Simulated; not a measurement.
# Bi2Se3 (Paraguanajuatite): the PBE gap against the k mesh of the density

Aim: see how gap, energy and time of Bi2Se3 (Paraguanajuatite) follow the k mesh of the density.

Program: an electronic-structure code. Level of theory: DFT, PBE, plane waves, PAW. Results are calculated unless marked as measured.

Report form: the programs' logs are mostly left out.

## Step 1: The structure

It takes space group R-3m (No. 166, trigonal). The conventional cell has a = 4.143 Å, b = 4.143 Å, c = 28.636 Å, α = 90.00°, β = 90.00°, γ = 120.00°. Bi has 6 Se at 2.85 to 3.07 Å nearest. Se has 6 Bi at 3.07 Å nearest. Nearest to Se lie 3 Bi at 2.85 Å. Farther neighbours and most contacts between anions are not listed.

The cell and positions come from the Crystallography Open Database and are kept as given unless a step says otherwise. Spin-orbit coupling is left out unless a step names it. The default PAW set here is soft_2. Its files were made with PBE.

## Step 2: k mesh of the density: 2×2×2

The input, input.yaml:

```yaml
crystal:
  lattice:
    - [2.0715, 1.1959810826, 9.5453333333]
    - [-2.0715, 1.1959810826, 9.5453333333]
    - [0.0, -2.3919621653, 9.5453333333]
  atoms:
    - { symbol: Bi, position: [0.4008, 0.4008, 0.4008] }
    - { symbol: Bi, position: [0.5992, 0.5992, 0.5992] }
    - { symbol: Se, position: [0.0, 0.0, 0.0] }
    - { symbol: Se, position: [0.2117, 0.2117, 0.2117] }
    - { symbol: Se, position: [0.7883, 0.7883, 0.7883] }
kpoints:
  mp_grid: { grid: [2, 2, 2] }
  band_path:
    path:
      - [0.0, 0.0, 0.0]
      - [0.5, 0.5, 0.5]
      - [0.82286747, 0.17713253, 0.5]
      - [0.5, -0.17713253, 0.17713253]
      - [0.5, 0.0, 0.0]
      - [0.33856627, -0.33856627, 0.0]
      - [0.66143373, 0.0, 0.33856627]
      - [0.5, 0.0, 0.5]
    npoints: 1
hamiltonian:
  xc: pbe
scf:
  occupations: { method: fixed }
  n_extra_bands: 5
output:
  eigenvalues: true
  forces: true
  stress: true
```

The run is started by

```
$ dft run input.yaml --threads 3 --pin off --max-ram 92160MiB --backend cuda --events-out ev --progress --plain --runs-dir out --devices 1 --max-vram 13GiB
```

Elapsed: 9.2 s, on 1 × NVIDIA H100 80GB HBM3 (shared by 6 runs) with 3 threads of AMD EPYC 7R13 (Zen 3), shared host; peak memory 0.95 GiB; 4.4 s of CPU time.

Numbers from this step:

* pressure: 4.532 GPa
* gap: 0.1696 eV
* valence top at: Γ
* conduction bottom at: Γ
* least direct gap: 0.1696 eV

The gap is direct, at Γ.

## Step 3: k mesh of the density: 4×4×4

input.yaml: that of step 2 with these lines changed.

```diff
@@ -12,3 +12,3 @@
 kpoints:
-  mp_grid: { grid: [2, 2, 2] }
+  mp_grid: { grid: [4, 4, 4] }
   band_path:
```

The job ended after 11 s (1 × NVIDIA H100 80GB HBM3 (shared by 6 runs) with 3 threads; peak memory 0.93 GiB).

Numbers from this step:

- pressure: 2.419 GPa
- gap: 0.2283 eV
- valence top at: Γ
- conduction bottom at: Γ
- least direct gap: 0.2283 eV

The gap is 0.228 eV, +0.059 eV from the run before at this level.

## Step 4: k mesh of the density: 6×6×6 (the default)

input.yaml, the sections that differ from step 3:

```yaml
kpoints:
  mp_grid: { grid: [6, 6, 6] }
  band_path:
    path:
      - [[0.0, 0.0, 0.0], [0.5, 0.5, 0.5], [0.82286747, 0.17713253, 0.5]]
      - [[0.5, -0.17713253, 0.17713253], [0.5, 0.0, 0.0], [0.0, 0.0, 0.0], [0.33856627, -0.33856627, 0.0]]
      - [[0.66143373, 0.0, 0.33856627], [0.5, 0.0, 0.5], [0.0, 0.0, 0.0]]
    npoints: 10
scf:
  occupations: { method: fermi_dirac, width: 0.02 }
  n_extra_bands: 5
output:
  eigenvalues: true
  forces: true
  stress: true
  write_density: true
  write_potential: true
  elf: true
  volumetric_format: npy
# crystal, hamiltonian: as in step 3
```

Wall time 18 s (1 × NVIDIA H100 80GB HBM3 (shared by 6 runs) with 3 threads); peak memory 1 GiB.

Numbers from this step:

```yaml
pressure: 2.525 GPa
gap: 0.2205 eV
valence_top_at: Γ
conduction_bottom_at: Γ
least_direct_gap: 0.2205 eV
```

The gap is 0.220 eV, −0.008 eV from the run before at this level.

## Step 5: k mesh of the density: 10×10×10

input.yaml, the sections that differ from step 4:

```yaml
kpoints:
  mp_grid: { grid: [10, 10, 10] }
  band_path:
    path:
      - [0.0, 0.0, 0.0]
      - [0.5, 0.5, 0.5]
      - [0.82286747, 0.17713253, 0.5]
      - [0.5, -0.17713253, 0.17713253]
      - [0.5, 0.0, 0.0]
      - [0.33856627, -0.33856627, 0.0]
      - [0.66143373, 0.0, 0.33856627]
      - [0.5, 0.0, 0.5]
    npoints: 1
scf:
  occupations: { method: fixed }
  n_extra_bands: 5
# crystal, hamiltonian, output: as in step 4
```

Elapsed: 24 s, on 1 × NVIDIA H100 80GB HBM3 (shared by 6 runs) with 3 threads; peak memory 1.2 GiB; 30 s of CPU time.

Numbers from this step:

* pressure: 2.550 GPa
* gap: 0.2137 eV
* valence top at: Γ
* conduction bottom at: Γ
* least direct gap: 0.2137 eV

The gap is 0.214 eV, −0.007 eV from the run before at this level.

## Step 6: The series

Differences are against the last row; a negative gap means that bands overlap, and a run with a band path holds that path's time. Times are wall times on 1 × NVIDIA H100 80GB HBM3 (shared by 6 runs) with 3 threads of AMD EPYC 7R13 (Zen 3), shared host, good to a factor of about two.

```
k mesh of the density  gap (eV)  direct gap (eV)  gap error (eV)  energy error (meV/atom)  irreducible k   time
                2×2×2     0.170            0.170          −0.044                   +191.6              4  9.2 s
                4×4×4     0.228            0.228          +0.015                     −3.2             13   11 s
                6×6×6     0.220            0.220          +0.007                     −0.3             32   18 s
             10×10×10     0.214            0.214          +0.000                     +0.0            116   24 s
```

## Step 7: Results

```yaml
2x2x2: 0.170 eV
4x4x4: 0.228 eV
6x6x6: 0.220 eV
10x10x10: 0.214 eV
```

What this shows: The gap holds to 0.02 eV from 4×4×4 on. At 2×2×2 the gap is off by −0.044 eV and the energy by +192 meV/atom. The gap is read over the mesh and added points near the edges, so meshes differ mainly through the density and, for a hybrid, the exchange operator.

[Paths, hosts, dates, memory and timing lines, banners, echoed tables and standing remarks are left out of the program output.]

[Logs are printed without paths, hosts, clocks, repeated set-up lines and the standing remarks that a program may print on its own settings, such as how far it seeks lower states.]

[Runs of the session that timed out or met a known fault of the program may be left out.]

[Cells called generated may have been cut or substituted from an entry of the Crystallography Open Database or the Materials Project.]

[Hosts, paths, dates, database ids (printed as entryN), source tags and the programs' standing remarks are cut or masked in the printed files.]
